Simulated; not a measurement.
# Ru_Al (+1) in a 72-atom cell of AlN (P6_3mc)

Aim: the structure, spin and electronic states of Ru_Al in AlN (P6_3mc) with charge +1. The model is a cell of 72 host atoms with 1 Al taken out and 1 Ru put in.

Calculated with an electronic-structure code; plane-wave PAW DFT, r2SCAN; relaxation and single points of a defect supercell at fixed charge in a uniform background.

## (1) The structure

The cell holds 72 atoms: 35 Al, 36 N and 1 Ru. Cell: a = 9.320 Å, b = 9.320 Å, c = 9.956 Å, α = 90.0°, β = 90.0°, γ = 120.0°. It derives from AlN (space group P6_3mc). Nearest the centre at fractional (0.444, 0.556, 0.500): Ru34 at 0.00 Å, N11 at 1.89 Å, N43 at 1.89 Å, N35 at 1.89 Å, N40 at 1.90 Å, Al9 at 3.07 Å, Al13 at 3.07 Å, Al41 at 3.07 Å. The cell carries charge +1.

Coordinates:

```xyz
72
Lattice="9.3196 0.0000 0.0000 -4.6598 8.0710 0.0000 0.0000 0.0000 9.9565" Properties=species:S:1:pos:R:3 pbc="T T T"
Al    1.5533    0.8968    2.4852
Al    0.0000    1.7936    4.9743
N     1.5533    0.8968    4.3848
N     0.0000    1.7936    1.8957
Al    1.5533    0.8968    7.4634
Al    0.0000    1.7936    9.9525
N     1.5533    0.8968    9.3631
N     0.0000    1.7936    6.8739
Al    0.0000    3.5871    2.4852
Al   -1.5533    4.4839    4.9743
N     0.0000    3.5871    4.3848
N    -1.5533    4.4839    1.8957
Al    0.0000    3.5871    7.4634
Al   -1.5533    4.4839    9.9525
N     0.0000    3.5871    9.3631
N    -1.5533    4.4839    6.8739
Al   -1.5533    6.2774    2.4852
Al   -3.1065    7.1742    4.9743
N    -1.5533    6.2774    4.3848
N    -3.1065    7.1742    1.8957
Al   -1.5533    6.2774    7.4634
Al   -3.1065    7.1742    9.9525
N    -1.5533    6.2774    9.3631
N    -3.1065    7.1742    6.8739
Al    4.6598    0.8968    2.4852
Al    3.1065    1.7936    4.9743
N     4.6598    0.8968    4.3848
N     3.1065    1.7936    1.8957
Al    4.6598    0.8968    7.4634
Al    3.1065    1.7936    9.9525
N     4.6598    0.8968    9.3631
N     3.1065    1.7936    6.8739
Al    3.1065    3.5871    2.4852
Ru    1.5533    4.4839    4.9743
N     3.1065    3.5871    4.3848
N     1.5533    4.4839    1.8957
Al    3.1065    3.5871    7.4634
Al    1.5533    4.4839    9.9525
N     3.1065    3.5871    9.3631
N     1.5533    4.4839    6.8739
Al    1.5533    6.2774    2.4852
Al    0.0000    7.1742    4.9743
N     1.5533    6.2774    4.3848
N     0.0000    7.1742    1.8957
Al    1.5533    6.2774    7.4634
Al    0.0000    7.1742    9.9525
N     1.5533    6.2774    9.3631
N     0.0000    7.1742    6.8739
Al    7.7663    0.8968    2.4852
Al    6.2130    1.7936    4.9743
N     7.7663    0.8968    4.3848
N     6.2130    1.7936    1.8957
Al    7.7663    0.8968    7.4634
Al    6.2130    1.7936    9.9525
N     7.7663    0.8968    9.3631
N     6.2130    1.7936    6.8739
Al    6.2130    3.5871    2.4852
Al    4.6598    4.4839    4.9743
N     6.2130    3.5871    4.3848
N     4.6598    4.4839    1.8957
Al    6.2130    3.5871    7.4634
Al    4.6598    4.4839    9.9525
N     6.2130    3.5871    9.3631
N     4.6598    4.4839    6.8739
Al    4.6598    6.2774    2.4852
Al    3.1065    7.1742    4.9743
N     4.6598    6.2774    4.3848
N     3.1065    7.1742    1.8957
Al    4.6598    6.2774    7.4634
Al    3.1065    7.1742    9.9525
N     4.6598    6.2774    9.3631
N     3.1065    7.1742    6.8739
```

Known beforehand: the electronic dielectric constant, (4.49, 4.49, 4.72), and the static one, (8.15, 8.15, 9.65), computed on the host (DFPT, PBEsol, on the r2SCAN cell), and a cell off the functional's own equilibrium shifts the ionic part.

The cell's shortest repeat is 9.3 Å.

Spin is on, and the cell's moment is fixed at 2 μB.

## (2) Relaxing the atoms, r2SCAN

Random displacements of about 0.05 Å break the site symmetry at the start, so that the relaxation can reach a distorted minimum if there is one. Forces are taken at one point at (¼, ¼, ¼). The cell holds 1 electron fewer than the neutral one, with a uniform background that keeps it neutral on the whole. The moment is locked at 2 μB to get this spin state; other moments, where tried, are runs of their own.

Input file qp1_M2.relax/input.yaml:

```yaml
crystal:
  lattice:
    - [9.31956554, 9.0e-08, 0.0]
    - [-4.65978284, 8.07098046, 0.0]
    - [0.0, 0.0, 9.95647772]
  atoms:
    - { symbol: Al, position: [0.22222222, 0.11111111, 0.24960167] }
    - { symbol: Al, position: [0.11111111, 0.22222222, 0.49960167] }
    - { symbol: "N", position: [0.22222222, 0.11111111, 0.44039833] }
    - { symbol: "N", position: [0.11111111, 0.22222222, 0.19039833] }
    - { symbol: Al, position: [0.22222222, 0.11111111, 0.74960167] }
    - { symbol: Al, position: [0.11111111, 0.22222222, 0.99960167] }
    - { symbol: "N", position: [0.22222222, 0.11111111, 0.94039833] }
    - { symbol: "N", position: [0.11111111, 0.22222222, 0.69039833] }
    - { symbol: Al, position: [0.22222222, 0.44444444, 0.24960167] }
    - { symbol: Al, position: [0.11111111, 0.55555556, 0.49960167] }
    - { symbol: "N", position: [0.22222222, 0.44444444, 0.44039833] }
    - { symbol: "N", position: [0.11111111, 0.55555556, 0.19039833] }
    - { symbol: Al, position: [0.22222222, 0.44444444, 0.74960167] }
    - { symbol: Al, position: [0.11111111, 0.55555556, 0.99960167] }
    - { symbol: "N", position: [0.22222222, 0.44444444, 0.94039833] }
    - { symbol: "N", position: [0.11111111, 0.55555556, 0.69039833] }
    - { symbol: Al, position: [0.22222222, 0.77777778, 0.24960167] }
    - { symbol: Al, position: [0.11111111, 0.88888889, 0.49960167] }
    - { symbol: "N", position: [0.22222222, 0.77777778, 0.44039833] }
    - { symbol: "N", position: [0.11111111, 0.88888889, 0.19039833] }
    - { symbol: Al, position: [0.22222222, 0.77777778, 0.74960167] }
    - { symbol: Al, position: [0.11111111, 0.88888889, 0.99960167] }
    - { symbol: "N", position: [0.22222222, 0.77777778, 0.94039833] }
    - { symbol: "N", position: [0.11111111, 0.88888889, 0.69039833] }
    - { symbol: Al, position: [0.55555556, 0.11111111, 0.24960167] }
    - { symbol: Al, position: [0.44444444, 0.22222222, 0.49960167] }
    - { symbol: "N", position: [0.55555556, 0.11111111, 0.44039833] }
    - { symbol: "N", position: [0.44444444, 0.22222222, 0.19039833] }
    - { symbol: Al, position: [0.55555556, 0.11111111, 0.74960167] }
    - { symbol: Al, position: [0.44444444, 0.22222222, 0.99960167] }
    - { symbol: "N", position: [0.55555556, 0.11111111, 0.94039833] }
    - { symbol: "N", position: [0.44444444, 0.22222222, 0.69039833] }
    - { symbol: Al, position: [0.55555556, 0.44444444, 0.24960167] }
    - { symbol: Ru, position: [0.44444444, 0.55555556, 0.49960167], spin: 2.0 }
    - { symbol: "N", position: [0.55555556, 0.44444444, 0.44039833] }
    - { symbol: "N", position: [0.44444444, 0.55555556, 0.19039833] }
    - { symbol: Al, position: [0.55555556, 0.44444444, 0.74960167] }
    - { symbol: Al, position: [0.44444444, 0.55555556, 0.99960167] }
    - { symbol: "N", position: [0.55555556, 0.44444444, 0.94039833] }
    - { symbol: "N", position: [0.44444444, 0.55555556, 0.69039833] }
    - { symbol: Al, position: [0.55555556, 0.77777778, 0.24960167] }
    - { symbol: Al, position: [0.44444444, 0.88888889, 0.49960167] }
    - { symbol: "N", position: [0.55555556, 0.77777778, 0.44039833] }
    - { symbol: "N", position: [0.44444444, 0.88888889, 0.19039833] }
    - { symbol: Al, position: [0.55555556, 0.77777778, 0.74960167] }
    - { symbol: Al, position: [0.44444444, 0.88888889, 0.99960167] }
    - { symbol: "N", position: [0.55555556, 0.77777778, 0.94039833] }
    - { symbol: "N", position: [0.44444444, 0.88888889, 0.69039833] }
    - { symbol: Al, position: [0.88888889, 0.11111111, 0.24960167] }
    - { symbol: Al, position: [0.77777778, 0.22222222, 0.49960167] }
    - { symbol: "N", position: [0.88888889, 0.11111111, 0.44039833] }
    - { symbol: "N", position: [0.77777778, 0.22222222, 0.19039833] }
    - { symbol: Al, position: [0.88888889, 0.11111111, 0.74960167] }
    - { symbol: Al, position: [0.77777778, 0.22222222, 0.99960167] }
    - { symbol: "N", position: [0.88888889, 0.11111111, 0.94039833] }
    - { symbol: "N", position: [0.77777778, 0.22222222, 0.69039833] }
    - { symbol: Al, position: [0.88888889, 0.44444444, 0.24960167] }
    - { symbol: Al, position: [0.77777778, 0.55555556, 0.49960167] }
    - { symbol: "N", position: [0.88888889, 0.44444444, 0.44039833] }
    - { symbol: "N", position: [0.77777778, 0.55555556, 0.19039833] }
    - { symbol: Al, position: [0.88888889, 0.44444444, 0.74960167] }
    - { symbol: Al, position: [0.77777778, 0.55555556, 0.99960167] }
    - { symbol: "N", position: [0.88888889, 0.44444444, 0.94039833] }
    - { symbol: "N", position: [0.77777778, 0.55555556, 0.69039833] }
    - { symbol: Al, position: [0.88888889, 0.77777778, 0.24960167] }
    - { symbol: Al, position: [0.77777778, 0.88888889, 0.49960167] }
    - { symbol: "N", position: [0.88888889, 0.77777778, 0.44039833] }
    - { symbol: "N", position: [0.77777778, 0.88888889, 0.19039833] }
    - { symbol: Al, position: [0.88888889, 0.77777778, 0.74960167] }
    - { symbol: Al, position: [0.77777778, 0.88888889, 0.99960167] }
    - { symbol: "N", position: [0.88888889, 0.77777778, 0.94039833] }
    - { symbol: "N", position: [0.77777778, 0.88888889, 0.69039833] }
  host:
    repeats: [3, 3, 2]
    atoms:
      - { symbol: Al, position: [0.66666667, 0.33333333, 0.49920333] }
      - { symbol: Al, position: [0.33333333, 0.66666667, 0.99920333] }
      - { symbol: "N", position: [0.66666667, 0.33333333, 0.88079667] }
      - { symbol: "N", position: [0.33333333, 0.66666667, 0.38079667] }
total_charge: 1
basis:
  ecutwfc: 500
  xc_grid: 2
hamiltonian:
  xc: r2scan
  pseudopotentials: { kind: paw, paw: { folder: soft_1 } }
kpoints:
  mp_grid: { grid: [1, 1, 1], shift: [0.25, 0.25, 0.25] }
magnetization:
  spin_polarized: true
  initial_magnetization: 2
  spin_locking: { lock_magnetization: hard }
scf:
  occupations: { method: fixed }
  max_iter: 80
output:
  forces: true
  charged_corrections:
    epsilon: [4.49, 4.49, 4.72]
    static_epsilon: [8.15, 8.15, 9.65]
    defect_position: [0.444444, 0.555556, 0.499602]
relax:
  f_tol: 0.02
  max_steps: 80
  random_displacement: { amplitude: 0.05, seed: 1510 }
checkpoint:
  write: "../qp1_M2.relax.run"
  compress: false
  write_wavefunctions: true
  write_every: 100000
```

Started as:

```sh
$ dft run input.yaml --threads 4 --pin off --max-ram 15073MiB --backend cpu --events-out ev --progress --plain --runs-dir out
```

Numbers of over 12 decimals in the logs are rounded to 6 here.

What it wrote:

```text
[... repeated set-up lines and file paths are left out, and long positions are rounded to six places ...]
Warning: This run holds its total moment fixed (magnetization.spin_locking.lock_magnetization: hard) and mixes its density by anderson or broyden (scf.mixing.algorithm, typed or taken by auto). [...]
Engine: dft, aarch64-unknown-linux-gnu
Pseudopotentials: kind: paw
Pseudopotential: Al, paw, valence charge 3, recommended cutoff 500 eV (meta_gga), soft_1/Al.paw
Pseudopotential: N, paw, valence charge 5, recommended cutoff 500 eV (meta_gga), soft_1/N.paw
Pseudopotential: Ru, paw, valence charge 16, recommended cutoff 500 eV (meta_gga), soft_1/Ru.paw
Functional definition: r2SCAN
  parameter k0 = 0.174
  parameter k1 = 0.065
  parameter a1 = 4.9479
  exchange = r2scan_x(k0 = k0, k1 = k1, a1 = a1)
  correlation = r2scan_c
Crystal: 72 atoms, lattice volume = 748.907 Å³
Basis set: ecut = 500 eV, 18913 PW (Γ), exchange–correlation on 144×144×150 points (8 copies of the dense FFT grid, shifted against one another)
Bands: 223, of which v1, the nominal top of the filled ones, is band 150 counted from 1 (149 counted from 0)
Symmetry: 1 space group operations
k-points: 1
Non-local potential: Al, projectors of the file, l = 0: 2, l = 1: 2, l = 2: 1
Non-local potential: N, projectors of the file, l = 0: 2, l = 1: 2, l = 2: 1
Non-local potential: Ru, projectors of the file, l = 0: 3, l = 1: 2, l = 2: 2, l = 3: 1
PAW form: soft (Blöchl's): semilocal exchange-correlation on the pseudo side does not see the compensation charge
PAW frozen core: Al, regenerated for the run's functional (the file was generated under x = pbe(κ = 0.804, μ = 0.219515), c = pbe(β = 0.066725))
PAW frozen core: N, regenerated for the run's functional (the file was generated under x = pbe(κ = 0.804, μ = 0.219515), c = pbe(β = 0.066725))
PAW frozen core: Ru, regenerated for the run's functional (the file was generated under x = pbe(κ = 0.804, μ = 0.219515), c = pbe(β = 0.066725))
PAW one-centre angular grid: Al, 302 points (default); XC on 160 Gauss nodes
PAW one-centre angular grid: N, 302 points (default); XC on 160 Gauss nodes
PAW one-centre angular grid: Ru, 590 points (default); XC on 160 Gauss nodes
Initial density: superposition of atomic densities (chi_scale 0.1, normalization cell, long waves kept (reshape's long-wave potential 0.04 eV rms))
Starting moments: Σ|m| = 2 μB on 1 of 72 sites
Initial wavefunctions: pseudopotential atomic-orbital guess
Functional: x = r2scan, c = r2scan; τ floored in thin density (d = 2e-4 eV/Å³)
SCF iter   1: F=—  HF=-38816.535756 eV  |F-HF|=—  |Δ(HF+E_count)|=         —  Δρ=7.20e-2 (↑7.20e-2 ↓7.04e-2)  dr2=1.86e2  dr2_τ=5.14e0  dr2_m=5.48e-1  M=2.000 μB ∫|m|=2.107 μB  β_m=1.20  ethr=3.10e-3  ⟨swp⟩=5.5  Hψ=1593  notcnv=0  defer=140
preconditioner: auto → Resta (q_TF=auto, 2.342 Å⁻¹)  ε∞=3.4  [insulator: Δε(μ)=0.021 eV  Ē_g=15.088 eV  n_scr=162 (ndim 8)  ℏωp=23.2 eV  f_vac=0.000  ε∞_Penn≈3.4]
spin=Collinear: Resta preconditioning applied to the charge; magnetization (m = ρ↑ − ρ↓) channel mixes plain (no charge-response kernel on spin).
SCF iter   2: F=—  HF=-38779.820309 eV  |F-HF|=—  |Δ(HF+E_count)|=    3.67e1  Δρ=3.58e-2 (↑3.58e-2 ↓3.56e-2)  dr2=4.66e1  dr2_τ=4.88e-1  dr2_m=1.41e-2  M=2.000 μB ∫|m|=2.160 μB  β_m=1.20  ethr=3.10e-3  ⟨swp⟩=3.0  Hψ=774  notcnv=0  defer=141  κ⁻¹=1.0e0(r=1)
SCF iter   3: F=—  HF=-38775.146934 eV  |F-HF|=—  |Δ(HF+E_count)|=    4.67e0  Δρ=1.85e-2 (↑1.82e-2 ↓1.85e-2)  dr2=6.90e0  dr2_τ=6.79e-2  dr2_m=1.27e-2  M=2.000 μB ∫|m|=2.187 μB  β_m=1.20  ethr=3.10e-3  ⟨swp⟩=2.0  Hψ=752  notcnv=0  defer=140  κ⁻¹=6.6e-2(r=2)
SCF iter   4: F=—  HF=-38775.787205 eV  |F-HF|=—  |Δ(HF+E_count)|=   6.40e-1  Δρ=1.19e-2 (↑1.19e-2 ↓1.18e-2)  dr2=2.18e0  dr2_τ=3.22e-2  dr2_m=3.53e-3  M=2.000 μB ∫|m|=2.175 μB  β_m=1.20  ethr=2.30e-3  ⟨swp⟩=2.0  Hψ=471  notcnv=0  defer=140  κ⁻¹=1.0e-2(r=3)
SCF iter   5: F=—  HF=-38775.964763 eV  |F-HF|=—  |Δ(HF+E_count)|=   1.78e-1  Δρ=5.03e-3 (↑4.99e-3 ↓5.03e-3)  dr2=3.80e-1  dr2_τ=8.54e-3  dr2_m=1.23e-3  M=2.000 μB ∫|m|=2.162 μB  β_m=1.20  ethr=7.25e-4  ⟨swp⟩=2.0  Hψ=313  notcnv=0  defer=142  κ⁻¹=2.9e-3(r=4)
SCF iter   6: F=—  HF=-38776.003109 eV  |F-HF|=—  |Δ(HF+E_count)|=   3.83e-2  Δρ=1.11e-3 (↑1.06e-3 ↓1.11e-3)  dr2=1.79e-2  dr2_τ=3.77e-4  dr2_m=3.87e-4  M=2.000 μB ∫|m|=2.153 μB  β_m=1.20  ethr=1.27e-4  ⟨swp⟩=3.0  Hψ=606  notcnv=0  defer=142  κ⁻¹=2.9e-4(r=5)
SCF iter   7: F=—  HF=-38776.007742 eV  |F-HF|=—  |Δ(HF+E_count)|=   4.63e-3  Δρ=7.19e-4 (↑7.19e-4 ↓6.93e-4)  dr2=6.11e-3  dr2_τ=1.78e-4  dr2_m=4.49e-4  M=2.000 μB ∫|m|=2.152 μB  β_m=1.20  ethr=5.98e-6  ⟨swp⟩=2.0  Hψ=613  notcnv=0  defer=142  κ⁻¹=5.4e-5(r=6)
SCF iter   8: F=—  HF=-38776.010600 eV  |F-HF|=—  |Δ(HF+E_count)|=   2.86e-3  Δρ=9.71e-4 (↑4.56e-4 ↓9.71e-4)  dr2=5.45e-3  dr2_τ=1.42e-4  dr2_m=9.61e-4  M=2.000 μB ∫|m|=2.150 μB  β_m=1.20  ethr=2.04e-6  ⟨swp⟩=2.0  Hψ=750  notcnv=0  defer=142  κ⁻¹=7.5e-6(r=7)
SCF iter   9: F=—  HF=-38776.010809 eV  |F-HF|=—  |Δ(HF+E_count)|=   2.09e-4  Δρ=9.84e-4 (↑4.55e-4 ↓9.84e-4)  dr2=5.62e-3  dr2_τ=1.40e-4  dr2_m=9.33e-4  M=2.000 μB ∫|m|=2.150 μB  β_m=1.20  ethr=1.82e-6  ⟨swp⟩=1.0  Hψ=309  notcnv=0  defer=142  κ⁻¹=4.7e-8(r=8)
[...]
relax step  10: F+E_penalty+E_count = -38778.82438970 eV  Δ(F+E_penalty+E_count) = -2.125e-3 eV  max|allowed force component| = 8.708e-3 eV/Å  Δτ_max = 0.0085 Å  (12 SCF iters, accepted)
NSCF: frozen V_eff on 1 k-points
the band table was solved once a step of the walk had ended and its energy, with any forces and stress, was formed, with the checks that follow a solve (2418 applications of the Hamiltonian). They found nothing against the state; [...]
iter 1 solved again at ethr=1.88e-12 eV; its pass at ethr=3.10e-3 eV (dr2=5.65e-9 eV) is discarded
SCF iter   1: F=—  HF=-38778.824390 eV  |F-HF|=—  |Δ(HF+E_count)|=         —  Δρ=8.77e-7 (↑6.73e-7 ↓8.77e-7)  dr2=5.64e-9  dr2_τ=1.59e-10  dr2_m=6.96e-10  M=2.000 μB ∫|m|=2.204 μB  β_m=1.20  ethr=1.88e-12  ⟨swp⟩=2.0  Hψ=1542  notcnv=0
SCF iter   2: F=-38778.824390 eV  HF=-38778.824390 eV  |F-HF|=7.71e-10  |Δ(HF+E_count)|=   2.79e-9  Δρ=8.64e-7 (↑5.49e-7 ↓8.64e-7)  dr2=5.20e-9  dr2_τ=9.99e-11  dr2_m=4.68e-10  M=2.000 μB ∫|m|=2.204 μB  ethr=1.88e-12  ⟨swp⟩=3.0  Hψ=907  notcnv=0
SCF 11 converged in 2 iterations: F = -38778.824390 eV  dr2 = 5.20e-9
NSCF: frozen V_eff on 1 k-points
the band table was solved once a step of the walk had ended and its energy, with any forces and stress, was formed, with the checks that follow a solve (1599 applications of the Hamiltonian). They found nothing against the state; [...]
SCF converged after 2 iterations
Stability not checked: this state was not tested for a lower state beside it, because the mixer in use, unlike msr1, does not test its closes by its own steps (another_mixer; see scf.mixing.algorithm and scf.lower_state_search)
Magnetization: 2.0000 μB (151.0000 up, 149.0000 down)
Absolute magnetization: 2.2077 μB (∫|ρ↑−ρ↓|, with the PAW one-centre terms)
Spin contamination: 0.0157 ħ² per cell (⟨S²⟩ above its minimum at these occupations)
Per-site moments (μB) at R_I (Å): [(2.72473235697894e-5, 0.777361), (0.0038516, 0.764186), (0.000193132, 0.774304), [... 69 left out ...]
Free energy (F): -38778.824390 eV
Harris-Foulkes:  -38778.824390 eV  (|F-HF|=7.71e-10)
Internal energy: -38778.824390 eV  (E = F + TS)
E sigma→0 (E₀):  -38778.824390 eV
Fermi energy:    8.788247 (↑ 8.788247, ↓ 8.366186) eV
--- Per-component energies (eV) ---
  E_band       = 149.735545
  E_kinetic    = 6097.633251
  E_local      = -10517.761562  (includes V_loc(G=0)·N_el)
  E_nonlocal   = 1975.582990
  E_hartree    = 3981.668149
  E_xc         = -3583.025802
  E_vxc        = -4434.174841  (∫ρ·V_xc dr)
  E_paw        = -24823.469175  (= ΣΔE_a)
  E_vpaw       = -1175.976946  (= ΣTr[D̂ρ^β])
  E_aug_tail   = 0.001081  (compensation charges beyond the density's cutoff)
  E_vtau       = 241.095239  (kinetic-family band-sum trace: ∫τ·v_τ [+ j·A + Jᵃ·Aᵃ] dr)
  E_ewald      = -11905.974253
  E_core_change = -3.479069  (= ΣΔE_core)
  E_smearing   = -0.000000  (= −TS)
  E_closure    = -0.000000  (closes the sum)
  E_deformation_potential = 17.466568  (in the stress; not in F)
  Σ components = -38778.824390   (vs F -38778.824390, Δ=0.00e0)
--- Forces (eV/Å), atoms counted from 1 ---
  atom   1  Al    -0.00005238    -0.00188878    -0.00120594
  atom   2  Al    -0.00218114    -0.00284648    -0.00376438
  [... 6 atoms left out ...]
  atom   9  Al    -0.00134960    -0.00349628     0.00311862
  [... 1 atom left out ...]
  atom  11  N     -0.00259332    -0.00290829     0.00076775
  [... 1 atom left out ...]
  atom  13  Al    -0.00055618     0.00233766     0.00266153
  [... 20 atoms left out ...]
  atom  34  Ru    -0.00521147    -0.00568807    -0.00319199
  atom  35  N     -0.00224400     0.00208040    -0.00446852
  [... 1 atom left out ...]
  atom  37  Al     0.00176016    -0.00176215    -0.00040792
  [... 2 atoms left out ...]
  atom  40  N     -0.00083900    -0.00294196     0.00657501
  atom  41  Al     0.00219575     0.00365106     0.00359230
  [... 1 atom left out ...]
  atom  43  N      0.00034687     0.00636743    -0.00349815
  [... 1 atom left out ...]
  atom  45  Al    -0.00227576     0.00084625     0.00128868
  [... 27 atoms left out ...]
  max |Σ_I F_I| component: 2.33e-2 eV/Å
--- Charged-cell corrections in eV (Makov–Payne, q = +1.000 e, ε = [8.150, 8.150, 9.650]) ---
  F (periodic)     = -38778.824390  (uncorrected; the corrections below are reported, never added to it)
  E_corr1          = +0.262777  (monopole, q²α_M/2ε̄L, of the cell on which ε is isotropic)
  F Makov-Payne    = -38778.561612  (F + E_corr1; no measured alignment; for a localised charge, not one spread in a band: unchecked)
  no potential alignment in this run, which stands beside a crystal: run the host's input off dft write-host-input, and read the two finished runs by dft place-levels (neither reads a slab, a wire or a sheet, whose cell leaves a vacuum)
--- Band table (eV) ---
  k-point 0 ↑: bands = ["-67.7539", "-37.5080", "-37.0503", "-36.5681", [... 215 left out ...] "18.0441", "18.0919", "18.1543", "18.2041"]
  k-point 0 ↓: bands = ["-66.4109", "-35.7653", "-35.6658", "-35.4313", [... 215 left out ...] "18.0688", "18.1123", "18.1854", "18.2278"]
--- Relaxed structure (10 steps of the walk, 8 accepted, 0 SCFs on fresh bases) ---
  F+E_penalty+E_count = -38778.82438970 eV   max|allowed force component| = 8.708e-3 eV/Å
  atoms:
    - { symbol: Al, position: [0.222827, 0.110518, 0.249367] }
    - { symbol: Al, position: [0.106493, 0.212887, 0.503253] }
    [... 6 atoms left out ...]
    - { symbol: Al, position: [0.216013, 0.440133, 0.245569] }
    [... 1 atom left out ...]
    - { symbol: N, position: [0.202885, 0.427989, 0.439159] }
    [... 1 atom left out ...]
    - { symbol: Al, position: [0.220077, 0.443319, 0.749769] }
    [... 20 atoms left out ...]
    - { symbol: Ru, position: [0.438555, 0.562756, 0.480976] }
    - { symbol: N, position: [0.559102, 0.441581, 0.437795] }
    [... 1 atom left out ...]
    - { symbol: Al, position: [0.556254, 0.444737, 0.748800] }
    [... 2 atoms left out ...]
    - { symbol: N, position: [0.444104, 0.557083, 0.686095] }
    - { symbol: Al, position: [0.560832, 0.784965, 0.245564] }
    [... 1 atom left out ...]
    - { symbol: N, position: [0.573034, 0.798242, 0.439311] }
    [... 1 atom left out ...]
    - { symbol: Al, position: [0.557748, 0.780995, 0.749812] }
    [... 27 atoms left out ...]
```

Elapsed: 6.4 min, on 4 threads of Arm Neoverse V1, shared host; peak memory 2.7 GiB; 25 min of CPU time.

[end of part 1 of 2]

[Logs are printed without paths, hosts, clocks, repeated set-up lines and the standing remarks that a program may print on its own settings, such as how far it seeks lower states.]

[Hosts, paths, dates, database ids (printed as entryN), source tags and the programs' standing remarks are cut or masked in the printed files.]

[A defect's name tells the site on which it was built; relaxed atoms can leave that site.]

[For some hosts the program warned that the k-mesh of the response run may be too coarse for force constants and the static dielectric constant; such warnings are not shown here.]
